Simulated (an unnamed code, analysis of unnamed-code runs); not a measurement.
**Charge state 0 of H_i (bond centre, by N) in Li9S3N (Pm-3m)**

Aim: the structure, spin and electronic states of H_i (bond centre, by N) in Li9S3N (Pm-3m) with charge 0. The model is a cell of 104 host atoms with 1 H put in.

Main program and level: unnamed code; plane-wave PAW DFT, PBEsol; relaxation and single points of a defect supercell.

**1. Set-up**

The cell holds 105 atoms: 72 Li, 24 S, 8 N and 1 H. Its edges and angles: a = 10.909 Å, b = 10.909 Å, c = 10.909 Å, α = 90.0°, β = 90.0°, γ = 90.0°. It derives from Li9S3N (space group Pm-3m). Nearest the centre at fractional (0.554, 0.554, 0.554): H105 at 0.00 Å, N104 at 1.02 Å, Li93 at 1.03 Å, Li44 at 1.96 Å, Li69 at 1.96 Å, Li87 at 1.96 Å, Li60 at 2.58 Å, Li27 at 2.58 Å.

Screening for the image-charge correction: ε∞ = 4.54, ε0 = 11.18, from a response run on this crystal (DFPT, PBEsol) at that run's own cell.

The cell's shortest repeat is 10.9 Å.

Spin is on, and the cell's moment is fixed at 1 μB.

**2. Relaxing the atoms, PBEsol**

Each atom starts 0.05 Å or so off its site in a random direction: a symmetric start keeps its symmetry, and would miss off-centre moves and Jahn–Teller distortions. Forces are taken at the zone centre alone. The electron count is odd, so at least one spin is unpaired; this run locks the moment at 1 μB.

File q0_M1.relax_smeared/input.yaml:

```yaml
crystal:
  lattice:
    - [10.90945604, 0.0, 0.0]
    - [0.0, 10.90945604, 0.0]
    - [0.0, 0.0, 10.90945604]
  atoms:
    - { symbol: Li, position: [0.39151863, 0.10848137, 0.39151863] }
    - { symbol: Li, position: [0.10848137, 0.10848137, 0.10848137] }
    - { symbol: Li, position: [0.39151863, 0.39151863, 0.39151863] }
    - { symbol: Li, position: [0.10848137, 0.39151863, 0.10848137] }
    - { symbol: Li, position: [0.39151863, 0.10848137, 0.10848137] }
    - { symbol: Li, position: [0.39151863, 0.39151863, 0.10848137] }
    - { symbol: Li, position: [0.25, 0.25, 0.25] }
    - { symbol: Li, position: [0.10848137, 0.39151863, 0.39151863] }
    - { symbol: Li, position: [0.10848137, 0.10848137, 0.39151863] }
    - { symbol: S, position: [0.25, 0.25, 0.0] }
    - { symbol: S, position: [0.0, 0.25, 0.25] }
    - { symbol: S, position: [0.25, 0.0, 0.25] }
    - { symbol: "N", position: [0.0, 0.0, 0.0] }
    - { symbol: Li, position: [0.39151863, 0.10848137, 0.89151863] }
    - { symbol: Li, position: [0.10848137, 0.10848137, 0.60848137] }
    - { symbol: Li, position: [0.39151863, 0.39151863, 0.89151863] }
    - { symbol: Li, position: [0.10848137, 0.39151863, 0.60848137] }
    - { symbol: Li, position: [0.39151863, 0.10848137, 0.60848137] }
    - { symbol: Li, position: [0.39151863, 0.39151863, 0.60848137] }
    - { symbol: Li, position: [0.25, 0.25, 0.75] }
    - { symbol: Li, position: [0.10848137, 0.39151863, 0.89151863] }
    - { symbol: Li, position: [0.10848137, 0.10848137, 0.89151863] }
    - { symbol: S, position: [0.25, 0.25, 0.5] }
    - { symbol: S, position: [0.0, 0.25, 0.75] }
    - { symbol: S, position: [0.25, 0.0, 0.75] }
    - { symbol: "N", position: [0.0, 0.0, 0.5] }
    - { symbol: Li, position: [0.39151863, 0.60848137, 0.39151863] }
    - { symbol: Li, position: [0.10848137, 0.60848137, 0.10848137] }
    - { symbol: Li, position: [0.39151863, 0.89151863, 0.39151863] }
    - { symbol: Li, position: [0.10848137, 0.89151863, 0.10848137] }
    - { symbol: Li, position: [0.39151863, 0.60848137, 0.10848137] }
    - { symbol: Li, position: [0.39151863, 0.89151863, 0.10848137] }
    - { symbol: Li, position: [0.25, 0.75, 0.25] }
    - { symbol: Li, position: [0.10848137, 0.89151863, 0.39151863] }
    - { symbol: Li, position: [0.10848137, 0.60848137, 0.39151863] }
    - { symbol: S, position: [0.25, 0.75, 0.0] }
    - { symbol: S, position: [0.0, 0.75, 0.25] }
    - { symbol: S, position: [0.25, 0.5, 0.25] }
    - { symbol: "N", position: [0.0, 0.5, 0.0] }
    - { symbol: Li, position: [0.39151863, 0.60848137, 0.89151863] }
    - { symbol: Li, position: [0.10848137, 0.60848137, 0.60848137] }
    - { symbol: Li, position: [0.39151863, 0.89151863, 0.89151863] }
    - { symbol: Li, position: [0.10848137, 0.89151863, 0.60848137] }
    - { symbol: Li, position: [0.39151863, 0.60848137, 0.60848137] }
    - { symbol: Li, position: [0.39151863, 0.89151863, 0.60848137] }
    - { symbol: Li, position: [0.25, 0.75, 0.75] }
    - { symbol: Li, position: [0.10848137, 0.89151863, 0.89151863] }
    - { symbol: Li, position: [0.10848137, 0.60848137, 0.89151863] }
    - { symbol: S, position: [0.25, 0.75, 0.5] }
    - { symbol: S, position: [0.0, 0.75, 0.75] }
    - { symbol: S, position: [0.25, 0.5, 0.75] }
    - { symbol: "N", position: [0.0, 0.5, 0.5] }
    - { symbol: Li, position: [0.89151863, 0.10848137, 0.39151863] }
    - { symbol: Li, position: [0.60848137, 0.10848137, 0.10848137] }
    - { symbol: Li, position: [0.89151863, 0.39151863, 0.39151863] }
    - { symbol: Li, position: [0.60848137, 0.39151863, 0.10848137] }
    - { symbol: Li, position: [0.89151863, 0.10848137, 0.10848137] }
    - { symbol: Li, position: [0.89151863, 0.39151863, 0.10848137] }
    - { symbol: Li, position: [0.75, 0.25, 0.25] }
    - { symbol: Li, position: [0.60848137, 0.39151863, 0.39151863] }
    - { symbol: Li, position: [0.60848137, 0.10848137, 0.39151863] }
    - { symbol: S, position: [0.75, 0.25, 0.0] }
    - { symbol: S, position: [0.5, 0.25, 0.25] }
    - { symbol: S, position: [0.75, 0.0, 0.25] }
    - { symbol: "N", position: [0.5, 0.0, 0.0] }
    - { symbol: Li, position: [0.89151863, 0.10848137, 0.89151863] }
    - { symbol: Li, position: [0.60848137, 0.10848137, 0.60848137] }
    - { symbol: Li, position: [0.89151863, 0.39151863, 0.89151863] }
    - { symbol: Li, position: [0.60848137, 0.39151863, 0.60848137] }
    - { symbol: Li, position: [0.89151863, 0.10848137, 0.60848137] }
    - { symbol: Li, position: [0.89151863, 0.39151863, 0.60848137] }
    - { symbol: Li, position: [0.75, 0.25, 0.75] }
    - { symbol: Li, position: [0.60848137, 0.39151863, 0.89151863] }
    - { symbol: Li, position: [0.60848137, 0.10848137, 0.89151863] }
    - { symbol: S, position: [0.75, 0.25, 0.5] }
    - { symbol: S, position: [0.5, 0.25, 0.75] }
    - { symbol: S, position: [0.75, 0.0, 0.75] }
    - { symbol: "N", position: [0.5, 0.0, 0.5] }
    - { symbol: Li, position: [0.89151863, 0.60848137, 0.39151863] }
    - { symbol: Li, position: [0.60848137, 0.60848137, 0.10848137] }
    - { symbol: Li, position: [0.89151863, 0.89151863, 0.39151863] }
    - { symbol: Li, position: [0.60848137, 0.89151863, 0.10848137] }
    - { symbol: Li, position: [0.89151863, 0.60848137, 0.10848137] }
    - { symbol: Li, position: [0.89151863, 0.89151863, 0.10848137] }
    - { symbol: Li, position: [0.75, 0.75, 0.25] }
    - { symbol: Li, position: [0.60848137, 0.89151863, 0.39151863] }
    - { symbol: Li, position: [0.60848137, 0.60848137, 0.39151863] }
    - { symbol: S, position: [0.75, 0.75, 0.0] }
    - { symbol: S, position: [0.5, 0.75, 0.25] }
    - { symbol: S, position: [0.75, 0.5, 0.25] }
    - { symbol: "N", position: [0.5, 0.5, 0.0] }
    - { symbol: Li, position: [0.89151863, 0.60848137, 0.89151863] }
    - { symbol: Li, position: [0.60848137, 0.60848137, 0.60848137] }
    - { symbol: Li, position: [0.89151863, 0.89151863, 0.89151863] }
    - { symbol: Li, position: [0.60848137, 0.89151863, 0.60848137] }
    - { symbol: Li, position: [0.89151863, 0.60848137, 0.60848137] }
    - { symbol: Li, position: [0.89151863, 0.89151863, 0.60848137] }
    - { symbol: Li, position: [0.75, 0.75, 0.75] }
    - { symbol: Li, position: [0.60848137, 0.89151863, 0.89151863] }
    - { symbol: Li, position: [0.60848137, 0.60848137, 0.89151863] }
    - { symbol: S, position: [0.75, 0.75, 0.5] }
    - { symbol: S, position: [0.5, 0.75, 0.75] }
    - { symbol: S, position: [0.75, 0.5, 0.75] }
    - { symbol: "N", position: [0.5, 0.5, 0.5] }
    - { symbol: H, position: [0.554215, 0.554215, 0.554215] }
  host:
    repeats: [2, 2, 2]
    atoms:
      - { symbol: Li, position: [0.78303726, 0.21696274, 0.78303726] }
      - { symbol: Li, position: [0.21696274, 0.21696274, 0.21696274] }
      # ... 11 more atoms of the perfect host
basis:
  ecutwfc: 420
  xc_grid: 2
hamiltonian:
  xc: pbesol
kpoints:
  mp_grid: { grid: [1, 1, 1] }
magnetization:
  spin_polarized: true
  initial_magnetization: 1
  spin_locking: { lock_magnetization: hard }
scf:
  occupations: { method: fermi_dirac, width: 0.01 }
  max_iter: 60
output:
  forces: true
  charged_corrections:
    epsilon: 4.54
    static_epsilon: 11.18
    defect_position: [0.554215, 0.554215, 0.554215]
relax:
  f_tol: 0.01
  max_steps: 80
  random_displacement: { amplitude: 0.05, seed: 4767 }
checkpoint:
  write: "../q0_M1.relax_smeared.run"
  compress: false
  write_wavefunctions: true
  write_every: 100000
```

Started as:

```console
dft run input.yaml --threads 4 --pin off --max-ram 7536MiB --backend cpu --events-out ev --progress --plain --runs-dir out
```

Numbers of over 12 decimals in the logs are rounded to 6 here.

The program printed:

```text
[... repeated set-up lines and file paths are left out, and long positions are rounded to six places ...]
Engine: dft, aarch64-unknown-linux-gnu
Pseudopotentials: kind: paw
Pseudopotential: Li, paw, valence charge 3, recommended cutoff 420 eV (normal), Li.paw
Pseudopotential: S, paw, valence charge 6, recommended cutoff 420 eV (normal), S.paw
Pseudopotential: N, paw, valence charge 5, recommended cutoff 420 eV (normal), N.paw
Pseudopotential: H, paw, valence charge 1, recommended cutoff 420 eV (normal), H.paw
Functional definition: PBEsol
  exchange = pbesol_x
  correlation = pbesol_c
Crystal: 105 atoms, lattice volume = 1298.402 Å³
Basis set: ecut = 420 eV, 25413 PW (Γ), exchange–correlation on 150×150×150 points (8 copies of the dense FFT grid, shifted against one another)
Bands: 306, of which v1, the nominal top of the filled ones, is band 201 counted from 1 (200 counted from 0)
Symmetry: 1 space group operations
k-points: 1
Non-local potential: Li, projectors of the file, l = 0: 3, l = 1: 2, l = 2: 1
Non-local potential: S, projectors of the file, l = 0: 2, l = 1: 2, l = 2: 2
Non-local potential: N, projectors of the file, l = 0: 2, l = 1: 2, l = 2: 1
Non-local potential: H, projectors of the file, l = 0: 2, l = 1: 1
PAW form: soft (Blöchl's): semilocal exchange-correlation on the pseudo side does not see the compensation charge
PAW frozen core: S, regenerated for the run's functional, and the local potential with it (the file was generated under x = pbe(κ = 0.804, μ = 0.219515), c = pbe(β = 0.066725))
PAW frozen core: N, regenerated for the run's functional, and the local potential with it (the file was generated under x = pbe(κ = 0.804, μ = 0.219515), c = pbe(β = 0.066725))
PAW one-centre angular grid: Li, 110 points (default); XC on 64 Gauss nodes
PAW one-centre angular grid: S, 110 points (default); XC on 64 Gauss nodes
PAW one-centre angular grid: N, 110 points (default); XC on 64 Gauss nodes
PAW one-centre angular grid: H, 110 points (default); XC on 64 Gauss nodes
Initial density: superposition of atomic densities (chi_scale 0.1, normalization cell, long waves kept (reshape's long-wave potential 0.05 eV rms))
Starting moments: Σ|m| = 1 μB on 105 of 105 sites
Initial wavefunctions: pseudopotential atomic-orbital guess
Functional: x = pbesol(κ = 0.804, μ = 0.123457), c = pbesol(β = 0.046)
SCF iter   1: F=—  HF=-39016.912644 eV  |F-HF|=—  |Δ(HF+E_count)|=         —  Δρ=2.09e-2 (↑1.97e-2 ↓2.09e-2)  dr2=4.68e1  dr2_m=1.53e-2  M=1.000 μB ∫|m|=1.001 μB  β_m=0.30  ethr=3.10e-3  ⟨swp⟩=7.0  Hψ=2882  notcnv=0  defer=140
preconditioner: auto → Resta (q_TF=auto, 2.243 Å⁻¹)  ε∞=3.4  [insulator: Δε(μ)=0.041 eV  Ē_g=10.549 eV  σ=0.010 eV  W_gap=0.77  n_scr=250 (ndim 8)  ℏωp=16.5 eV  f_vac=0.000  D(μ)=20.20/eV (n_scr^D=92)  ε∞_Penn≈3.4]
spin=Collinear: Resta preconditioning applied to the charge; magnetization (m = ρ↑ − ρ↓) channel mixes plain (no charge-response kernel on spin).
SCF iter   2: F=—  HF=-39007.597975 eV  |F-HF|=—  |Δ(HF+E_count)|=    9.31e0  Δρ=1.27e-2 (↑1.17e-2 ↓1.27e-2)  dr2=1.44e1  dr2_m=8.03e-3  M=1.000 μB ∫|m|=1.018 μB  β_m=0.44  ethr=3.10e-3  ⟨swp⟩=2.0  Hψ=972  notcnv=0  defer=198
SCF iter   3: F=—  HF=-39003.943303 eV  |F-HF|=—  |Δ(HF+E_count)|=    3.65e0  Δρ=6.25e-3 (↑5.94e-3 ↓6.25e-3)  dr2=2.82e0  dr2_m=1.66e-3  M=1.000 μB ∫|m|=1.106 μB  β_m=0.62  ethr=3.10e-3  ⟨swp⟩=2.5  Hψ=873  notcnv=0  defer=198
SCF iter   4: F=—  HF=-39003.162321 eV  |F-HF|=—  |Δ(HF+E_count)|=   7.81e-1  Δρ=1.10e-3 (↑1.08e-3 ↓1.10e-3)  dr2=7.26e-2  dr2_m=1.71e-4  M=1.000 μB ∫|m|=1.237 μB  β_m=0.73  ethr=7.03e-4  ⟨swp⟩=2.0  Hψ=762  notcnv=0  defer=198
SCF iter   5: F=—  HF=-39003.173085 eV  |F-HF|=—  |Δ(HF+E_count)|=   1.08e-2  Δρ=5.37e-4 (↑5.37e-4 ↓5.25e-4)  dr2=1.51e-2  dr2_m=2.64e-5  M=1.000 μB ∫|m|=1.273 μB  β_m=0.72  ethr=1.81e-5  ⟨swp⟩=3.0  Hψ=939  notcnv=0  defer=198
SCF iter   6: F=—  HF=-39003.173686 eV  |F-HF|=—  |Δ(HF+E_count)|=   6.01e-4  Δρ=2.78e-4 (↑2.75e-4 ↓2.78e-4)  dr2=4.59e-3  dr2_m=6.72e-6  M=1.000 μB ∫|m|=1.282 μB  β_m=0.67  ethr=3.78e-6  ⟨swp⟩=3.0  Hψ=686  notcnv=0  defer=198
SCF iter   7: F=—  HF=-39003.173552 eV  |F-HF|=—  |Δ(HF+E_count)|=   1.33e-4  Δρ=8.18e-5 (↑7.86e-5 ↓8.18e-5)  dr2=3.77e-4  dr2_m=1.43e-6  M=1.000 μB ∫|m|=1.288 μB  β_m=0.64  ethr=1.14e-6  ⟨swp⟩=2.0  Hψ=626  notcnv=0  defer=198
SCF iter   8: F=—  HF=-39003.172605 eV  |F-HF|=—  |Δ(HF+E_count)|=   9.47e-4  Δρ=2.68e-5 (↑2.68e-5 ↓2.45e-5)  dr2=4.73e-5  dr2_m=4.02e-7  M=1.000 μB ∫|m|=1.290 μB  β_m=0.72  ethr=9.41e-8  ⟨swp⟩=3.0  Hψ=767  notcnv=0  defer=198
SCF iter   9: F=—  HF=-39003.172619 eV  |F-HF|=—  |Δ(HF+E_count)|=   1.41e-5  Δρ=7.62e-6 (↑7.62e-6 ↓6.83e-6)  dr2=4.90e-6  dr2_m=4.68e-8  M=1.000 μB ∫|m|=1.291 μB  β_m=0.82  ethr=1.18e-8  ⟨swp⟩=2.0  Hψ=672  notcnv=0  defer=198
SCF iter  10: F=-39003.172619 eV  HF=-39003.172620 eV  |F-HF|=1.04e-6  |Δ(HF+E_count)|=   9.72e-7  Δρ=4.41e-6 (↑4.41e-6 ↓4.34e-6)  dr2=1.41e-6  dr2_m=2.85e-9  M=1.000 μB ∫|m|=1.292 μB  ethr=6.23e-10  ⟨swp⟩=3.0  Hψ=1279  notcnv=0
SCF 1 converged in 10 iterations: F = -39003.172619 eV  dr2 = 1.41e-6
  greatest PAW one-centre occupation: 1.000 electrons in one spin orbital (limit 2), on the Li atom at site 92 (counted from 0), in its partial waves of l = 0
[...]
relax step   7: F+E_penalty+E_count = -39006.26488059 eV  Δ(F+E_penalty+E_count) = -4.600e-3 eV  max|allowed force component| = 5.822e-1 eV/Å  Δτ_max = 0.1022 Å  (9 SCF iters, dr2 threshold 2.86e-6 eV, accepted)
relax step   8: F+E_penalty+E_count = -39006.28040377 eV  Δ(F+E_penalty+E_count) = -1.552e-2 eV  max|allowed force component| = 3.032e-1 eV/Å  Δτ_max = 0.0544 Å  (5 SCF iters, dr2 threshold 1.00e-4 eV, accepted)
relax step   9: F+E_penalty+E_count = -39006.32252090 eV  Δ(F+E_penalty+E_count) = -4.212e-2 eV  max|allowed force component| = 3.449e-1 eV/Å  Δτ_max = 0.2000 Å  (8 SCF iters, dr2 threshold 2.49e-5 eV, accepted)
relax step  10: F+E_penalty+E_count = -39006.37221760 eV  Δ(F+E_penalty+E_count) = -4.970e-2 eV  max|allowed force component| = 4.812e-1 eV/Å  Δτ_max = 0.1439 Å  (7 SCF iters, dr2 threshold 3.23e-5 eV, accepted)
relax step  11: F+E_penalty+E_count = -39006.42411511 eV  Δ(F+E_penalty+E_count) = -5.190e-2 eV  max|allowed force component| = 1.092e0 eV/Å  Δτ_max = 0.1951 Å  (5 SCF iters, dr2 threshold 1.00e-4 eV, accepted)
relax step  12: F+E_penalty+E_count = -39006.46416911 eV  Δ(F+E_penalty+E_count) = -4.005e-2 eV  max|allowed force component| = 5.002e-2 eV/Å  Δτ_max = 0.0978 Å  (5 SCF iters, dr2 threshold 1.00e-4 eV, accepted)
relax step  13: F+E_penalty+E_count = -39006.46420723 eV  Δ(F+E_penalty+E_count) = -3.812e-5 eV  max|allowed force component| = 5.001e-2 eV/Å  Δτ_max = 0.0000 Å  (6 SCF iters, accepted)
relax step  14: F+E_penalty+E_count = -39006.43044312 eV  Δ(F+E_penalty+E_count) = +3.376e-2 eV  max|allowed force component| = 9.928e-2 eV/Å  Δτ_max = 0.0270 Å  (8 SCF iters, dr2 threshold 1.56e-7 eV, rejected (line search))
relax step  15: F+E_penalty+E_count = -39006.47210312 eV  Δ(F+E_penalty+E_count) = -7.896e-3 eV  max|allowed force component| = 1.295e-2 eV/Å  Δτ_max = 0.0131 Å  (9 SCF iters, accepted)
relax step  16: F+E_penalty+E_count = -39006.47217915 eV  Δ(F+E_penalty+E_count) = -7.603e-5 eV  max|allowed force component| = 1.348e-2 eV/Å  Δτ_max = 0.0047 Å  (6 SCF iters, accepted)
[...]
relax step  17: F+E_penalty+E_count = -39006.47242379 eV  Δ(F+E_penalty+E_count) = -2.446e-4 eV  max|allowed force component| = 1.835e-3 eV/Å  Δτ_max = 0.0036 Å  (5 SCF iters, accepted)
NSCF: frozen V_eff on 1 k-points
the band table was solved once a step of the walk had ended and its energy, with any forces and stress, was formed, with the checks that follow a solve (2611 applications of the Hamiltonian). They found nothing against the state; [...]
SCF converged after 5 iterations
Magnetization: 1.0000 μB (201.0000 up, 200.0000 down)
Absolute magnetization: 1.2744 μB (∫|ρ↑−ρ↓|, with the PAW one-centre terms)
Spin contamination: 0.0029 ħ² per cell (⟨S²⟩ above its minimum at these occupations)
Per-site moments (μB) at R_I (Å): [(0.00188169, 0.844219), (0.00174173, 0.841040), (0.00359043, 0.868332), [... 102 left out ...]
Free energy (F): -39006.472424 eV
Harris-Foulkes:  -39006.472424 eV  (|F-HF|=1.87e-9)
Internal energy: -39006.472414 eV  (E = F + TS)
E sigma→0 (E₀):  -39006.472419 eV
Entropy (-TS):   -0.000010 eV (-0.000 meV/atom)
Fermi energy:    5.970586 (↑ 5.971131, ↓ 4.909592) eV
--- Per-component energies (eV) ---
  E_band       = -5953.696877
  E_kinetic    = 5274.342845
  E_local      = -12739.539685  (includes V_loc(G=0)·N_el)
  E_nonlocal   = -1333.134756
  E_hartree    = 3870.271528
  E_xc         = -3611.651940
  E_vxc        = -3782.236558  (∫ρ·V_xc dr)
  E_paw        = -16411.813044  (= ΣΔE_a)
  E_vpaw       = -1113.671856  (= ΣTr[D̂ρ^β])
  E_aug_tail   = 0.000850  (compensation charges beyond the density's cutoff)
  E_ewald      = -14056.659785
  E_core_change = 1.711574  (= ΣΔE_core)
  E_smearing   = -0.000010  (= −TS)
  E_closure    = 0.000000  (closes the sum)
  Σ components = -39006.472424   (vs F -39006.472424, Δ=0.00e0)
--- Forces (eV/Å), atoms counted from 1 ---
  atom   1  Li     0.00007614    -0.00003869     0.00066449
  atom   2  Li    -0.00026442     0.00004954    -0.00010754
  atom   3  Li     0.00018949    -0.00003656    -0.00026233
  [... 15 atoms left out ...]
  atom  19  Li     0.00075157    -0.00041589     0.00063004
  [... 7 atoms left out ...]
  atom  27  Li    -0.00027481     0.00063280    -0.00003534
  [... 16 atoms left out ...]
  atom  44  Li    -0.00009173    -0.00033140    -0.00147912
  [... 15 atoms left out ...]
  atom  60  Li     0.00053201    -0.00029660     0.00087950
  [... 8 atoms left out ...]
  atom  69  Li    -0.00055418    -0.00028125    -0.00070557
  [... 17 atoms left out ...]
  atom  87  Li    -0.00051412    -0.00043808     0.00076910
  [... 5 atoms left out ...]
  atom  93  Li    -0.00064083    -0.00039822    -0.00071578
  [... 10 atoms left out ...]
  atom 104  N      0.00067444    -0.00008643    -0.00054563
  atom 105  H      0.00102175     0.00173706    -0.00050572
  max |Σ_I F_I| component: 1.27e-5 eV/Å
--- Band table (eV) ---
  k-point 0 ↑: bands = ["-41.5897", "-41.5895", "-41.5895", "-41.5893", [... 298 left out ...] "11.3593", "11.3774", "11.3777", "11.3857"]
  k-point 0 ↓: bands = ["-41.5896", "-41.5894", "-41.5894", "-41.5892", [... 298 left out ...] "11.3662", "11.3892", "11.3895", "11.3968"]
--- Relaxed structure (17 steps of the walk, 16 accepted, 0 SCFs on fresh bases) ---
  F+E_penalty+E_count = -39006.47242379 eV   max|allowed force component| = 1.835e-3 eV/Å
  atoms:
    - { symbol: Li, position: [0.392386, 0.108232, 0.392584] }
    - { symbol: Li, position: [0.107921, 0.109040, 0.108157] }
    - { symbol: Li, position: [0.388190, 0.388401, 0.388455] }
    [... 15 atoms left out ...]
    - { symbol: Li, position: [0.388194, 0.388409, 0.612514] }
    [... 7 atoms left out ...]
    - { symbol: Li, position: [0.379463, 0.613142, 0.379652] }
    [... 16 atoms left out ...]
    - { symbol: Li, position: [0.379441, 0.613152, 0.621347] }
    [... 15 atoms left out ...]
    - { symbol: Li, position: [0.612265, 0.388419, 0.388418] }
    [... 8 atoms left out ...]
    - { symbol: Li, position: [0.612305, 0.388430, 0.612533] }
    [... 17 atoms left out ...]
    - { symbol: Li, position: [0.621107, 0.613161, 0.379650] }
    [... 5 atoms left out ...]
    - { symbol: Li, position: [0.621117, 0.613190, 0.621322] }
    [... 10 atoms left out ...]
    - { symbol: N, position: [0.500242, 0.498508, 0.500493] }
    - { symbol: H, position: [0.500232, 0.595228, 0.500516] }
```

Run time: 4.2 min. Hardware: 4 threads of Arm Neoverse V2, shared host; peak memory 2.5 GiB.

Step by step:

```csv
step,energy less that of the first step (eV),largest force component (eV/Å)
1,0.0000,5.9425
2,-1.7289,3.2619
3,-2.5688,2.2092
4,-2.9918,0.5633
5,-3.0657,0.1495
6,-3.0877,0.2013
7,-3.0923,0.5822
8,-3.1078,0.3032
9,-3.1499,0.3449
10,-3.1996,0.4812
11,-3.2515,1.0921
12,-3.2916,0.0500
13,-3.2916,0.0500
14,-3.2578,0.0993
15,-3.2995,0.0130
16,-3.2996,0.0135
17,-3.2998,0.0018
```

Relaxation step 14 was tried and not accepted.

The atoms that moved most (Å, from the sites as typed, ahead of the random displacement, the mean shift of all atoms taken out):

| atom | dx | dy | dz | length |
| --- | --- | --- | --- | --- |
| H105 | -0.586 | 0.445 | -0.586 | 0.940 |
| Li93 | 0.141 | 0.049 | 0.140 | 0.205 |
| Li87 | 0.141 | 0.049 | -0.129 | 0.197 |
| Li44 | -0.129 | 0.049 | 0.141 | 0.197 |
| Li27 | -0.129 | 0.048 | -0.129 | 0.189 |
| Li98 | 0.079 | 0.069 | 0.079 | 0.131 |
| Li85 | 0.078 | 0.069 | -0.066 | 0.123 |
| Li46 | -0.066 | 0.069 | 0.078 | 0.123 |

The largest force component ends at 0.0018 eV/Å, within the tolerance of 0.01 eV/Å. The energy fell by 3.30 eV, counted from the randomly displaced start.

Neighbours of H105 at the end:

```csv
atom,distance (Å)
N104,1.055
Li44,1.874
Li27,1.874
Li93,1.875
Li87,1.875
Li19,2.842
Li69,2.842
Li60,2.842
Li3,2.843
```

(Part 1 of 2 ends here.)

[Logs are printed without paths, hosts, clocks, repeated set-up lines and the standing remarks that a program may print on its own settings, such as how far it seeks lower states.]

[Hosts, paths, dates, database ids (printed as entryN), source tags and the programs' standing remarks are cut or masked in the printed files.]

[A defect's name tells the site on which it was built; relaxed atoms can leave that site.]

[For some hosts the program warned that the k-mesh of the response run may be too coarse for force constants and the static dielectric constant; such warnings are not shown here.]
